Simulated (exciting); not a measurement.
# Electron–core-hole interaction in the N K spectrum of Li2ZrN2, part 3 of 3

Wanted: the near-edge spectrum and the bound core excitons at the N K edge of Li2ZrN2.

exciting sodium; X-ray absorption, core-level Bethe-Salpeter equation, exchange and statically screened direct term, Tamm-Dancoff, all-electron LAPW+lo LDA.

So far. Step 5 (Independent particles): Maxima (height): 2.6 eV (0.58), 6.2 eV (0.68), 8.8 eV (1.03), 9.8 eV (0.99) and 11.6 eV (0.86); 2 lower ones aren't listed. Against the singlet run the r.m.s. difference is 50 %. The highest maximum lies at 8.8 eV (1.03), against 0.2 eV (1.00). Step 6 (Exchange alone): Maxima (height): 2.6 eV (0.55), 6.2 eV (0.65), 8.8 eV (1.02), 9.8 eV (0.99) and 11.6 eV (0.89); 2 lower ones aren't listed. The spectrum differs from the independent-particle run by 4 % r.m.s.

## Step 8: Coarser mesh

Changed against the first singlet run: k mesh from 5×5×2 to 3×3×1.

Input file input.xml:

```
<input>
  <title>Li2ZrN2</title>
  <structure speciespath="." autormt="false" epslat="1.0e-5">
    <crystal>
      <basevect>6.1951013807 0.0000000000 0.0000000000</basevect>
      <basevect>-3.0975506904 5.3651151748 0.0000000000</basevect>
      <basevect>0.0000000000 0.0000000000 10.2684147712</basevect>
    </crystal>
    <species speciesfile="Zr.xml" rmt="2.240">
      <atom coord="0.0000000000 0.0000000000 0.0000000000"/>
    </species>
    <species speciesfile="N.xml" rmt="1.880">
      <atom coord="0.3333333333 0.6666666667 0.2231047700"/>
      <atom coord="0.6666666667 0.3333333333 0.7768952300"/>
    </species>
    <species speciesfile="Li.xml" rmt="1.940">
      <atom coord="0.3333333333 0.6666666667 0.6164267200"/>
      <atom coord="0.6666666667 0.3333333333 0.3835732800"/>
    </species>
  </structure>
  <groundstate do="skip" xctype="LDA_PW" ngridk="5 5 3" rgkmax="7" gmaxvr="14" nempty="8" swidth="0.001" maxscl="100" epsengy="1e-5"/>
  <xs xstype="BSE" ngridk="3 3 1" ngridq="3 3 1" vkloff="0.097 0.273 0.493" rgkmax="7" nempty="29" gqmax="3" lmaxapwwf="5" lmaxemat="2" broad="0.01654" tevout="true">
    <energywindow intv="13.273 14.890" points="439"/>
    <screening screentype="full" nempty="47"/>
    <BSE xas="true" xasspecies="2" xasatom="1" xasedge="K" bsetype="singlet" nstlxas="1 25"/>
    <qpointset>
      <qpoint>0 0 0</qpoint>
    </qpointset>
    <plan>
      <doonly task="xsgeneigvec"/>
      <doonly task="writepmatxs"/>
      <doonly task="scrgeneigvec"/>
      <doonly task="scrwritepmat"/>
      <doonly task="screen"/>
      <doonly task="scrcoulint"/>
      <doonly task="exccoulint"/>
    </plan>
  </xs>
</input>
```

Input file input.xml for the last start (plan only):

```
  <plan>
    <doonly task="bse"/>
  </plan>
```

Run with:

```bash
$ OMP_NUM_THREADS=1 mpirun -n 2 exciting
$ OMP_NUM_THREADS=2 exciting
```

Numbers of over 12 decimals in the logs are rounded to 6 here.

Output:

```text
| EXCITING SODIUM started for task xsgeneigvec ( 301)                          =
One-shot GS runs for BSE calculations
One-shot GS runs for k+qmt/2 grids
Info(xsgeneigvec): Generating eigenvectors for Q-point      1
Info(xsgeneigvec): Generation of eigenvectors finished
| EXCITING SODIUM started for task writepmatxs ( 320)                          =
Info(writepmatxs): Momentum matrix elements finished
| EXCITING SODIUM started for task scrgeneigvec ( 401)                         =
One-shot GS runs for BSE calculations
One-shot GS runs for k+qmt/2 grids
[...]
Info(setup_bse_block): Setting up RR part of hamiltonian
Info(setup_bse_block): Singlet spin state
Info(bse): Diagonalizing RR Hamiltonian (TDA)
Info(bse): Invoking Lapack routine ZHEEVR
       450 eigen solutions found in the interval:
         i1=       1 i2=     450
Info(bse): Writing excition energies and oscillator strengths to text file.
Info(makespectrum_dist): Making spectrum using formula for coupling with time reversed AR basis.
Info(makespectrum_dist): Using formalism for vanishing momentum transfer.
Info(writederived): Writing quantities derived from the macroscopic dielectric function.
Info(bselauncher): Spectrum finished for iqmt=  1
Info(bselauncher): All done for BSE type singlet
```

Run time: 1.8 min. Hardware: 2 MPI ranks of Arm Neoverse V1, shared host.

Wall time by task: xsgeneigvec 4.1 s, writepmatxs 3.9 s, scrgeneigvec 2.8 s, scrwritepmat 3.2 s, screen 11 s, scrcoulint 13 s, exccoulint 68 s, bse 1.1 s.

These settings are cheaper. Against the singlet run the r.m.s. difference is 14 %. The highest maximum lies at 4.5 eV (1.12), against 0.2 eV (1.00). The first bright state moves from -0.56 to -0.73 eV. A coarse mesh samples few band energies, and it inflates the long-range part of the attraction.

```csv
E (eV),first run,this run
-5.0,0.02,0.02
-4.0,0.03,0.03
-3.0,0.05,0.06
-2.0,0.11,0.11
-1.0,0.38,0.41
0.0,0.97,0.91
1.0,0.86,0.88
2.0,0.72,0.75
3.0,0.64,0.75
4.0,0.84,0.71
5.0,0.80,0.78
6.0,0.74,0.71
7.0,0.83,0.81
8.0,0.91,0.72
9.0,0.70,0.70
10.0,0.49,0.50
11.0,0.49,0.60
12.0,0.24,0.27
13.0,0.29,0.22
14.0,0.34,0.65
15.0,0.32,0.34
16.0,0.20,0.17
17.0,0.13,0.12
18.0,0.15,0.19
19.0,0.21,0.16
20.0,0.20,0.19
21.0,0.18,0.18
22.0,0.27,0.25
```

## Step 9: The levels of theory side by side

```csv
level,curve passes 0.15 (eV),highest maximum (eV),its height
IP,-0.3,8.8,1.03
RPA,-0.2,8.8,1.02
singlet,-1.7,0.2,1.00
```

```csv
E (eV),IP,RPA,singlet
-5.0,0.01,0.01,0.02
-4.0,0.02,0.02,0.03
-3.0,0.02,0.02,0.05
-2.0,0.03,0.03,0.11
-1.0,0.07,0.06,0.38
0.0,0.23,0.21,0.97
1.0,0.46,0.43,0.86
2.0,0.52,0.49,0.72
3.0,0.55,0.52,0.64
4.0,0.53,0.51,0.84
5.0,0.50,0.47,0.80
6.0,0.68,0.64,0.74
7.0,0.63,0.61,0.83
8.0,0.75,0.72,0.91
9.0,0.96,0.96,0.70
10.0,0.93,0.95,0.49
11.0,0.74,0.75,0.49
12.0,0.72,0.77,0.24
13.0,0.35,0.37,0.29
14.0,0.44,0.45,0.34
15.0,0.52,0.53,0.32
16.0,0.47,0.49,0.20
17.0,0.25,0.27,0.13
18.0,0.21,0.21,0.15
19.0,0.22,0.23,0.21
20.0,0.30,0.31,0.20
21.0,0.26,0.27,0.18
22.0,0.27,0.27,0.27
```

## Step 10: Outcome

| Property | Result |
| --- | --- |
| absorber and edge | N K, atom 2 |
| surroundings | 3 Li at 2.08 Å, 1 Li at 2.14 Å and 3 Zr at 2.25 Å (7-fold, site symmetry 3m) |
| first bright state | -0.56 eV from the Kohn–Sham onset, on this mesh |
| highest maximum | 0.2 eV |
| cost of the BSE run | 12 min on 2 MPI ranks of Arm Neoverse V1, shared host; the last task ran on as many threads |

**Reading.** Is a core exciton bound? Yes on this mesh: the first bright state (over 5 % of the brightest) lies at -0.56 eV from the Kohn–Sham onset. Exchange alone changes the independent-particle spectrum by 4 % r.m.s. With 50 k points the binding energies are rough, and fine structure above the first lines is partly noise of the mesh. Exchange and the short-range direct term aren't converged in the kernel cutoff. The zero comes from the shifted mesh, which comes near the band minimum without meeting it. The Kohn–Sham onset, 373 eV, is no photon energy: the scale needs a rigid shift. Bands and screening come from semilocal DFT, whose small gap overscreens. Vibrations and energy-dependent lifetimes are left out. The structure is a Materials Project entry, computed there, and may be a hypothetical form.

[Banner, clock and machine lines of the logs are left out without a mark of their own.]

[Logs are printed without paths, hosts, clocks, repeated set-up lines and the standing remarks that a program may print on its own settings, such as how far it seeks lower states.]

[Hosts, paths, dates, database ids (printed as entryN), source tags and the programs' standing remarks are cut or masked in the printed files.]
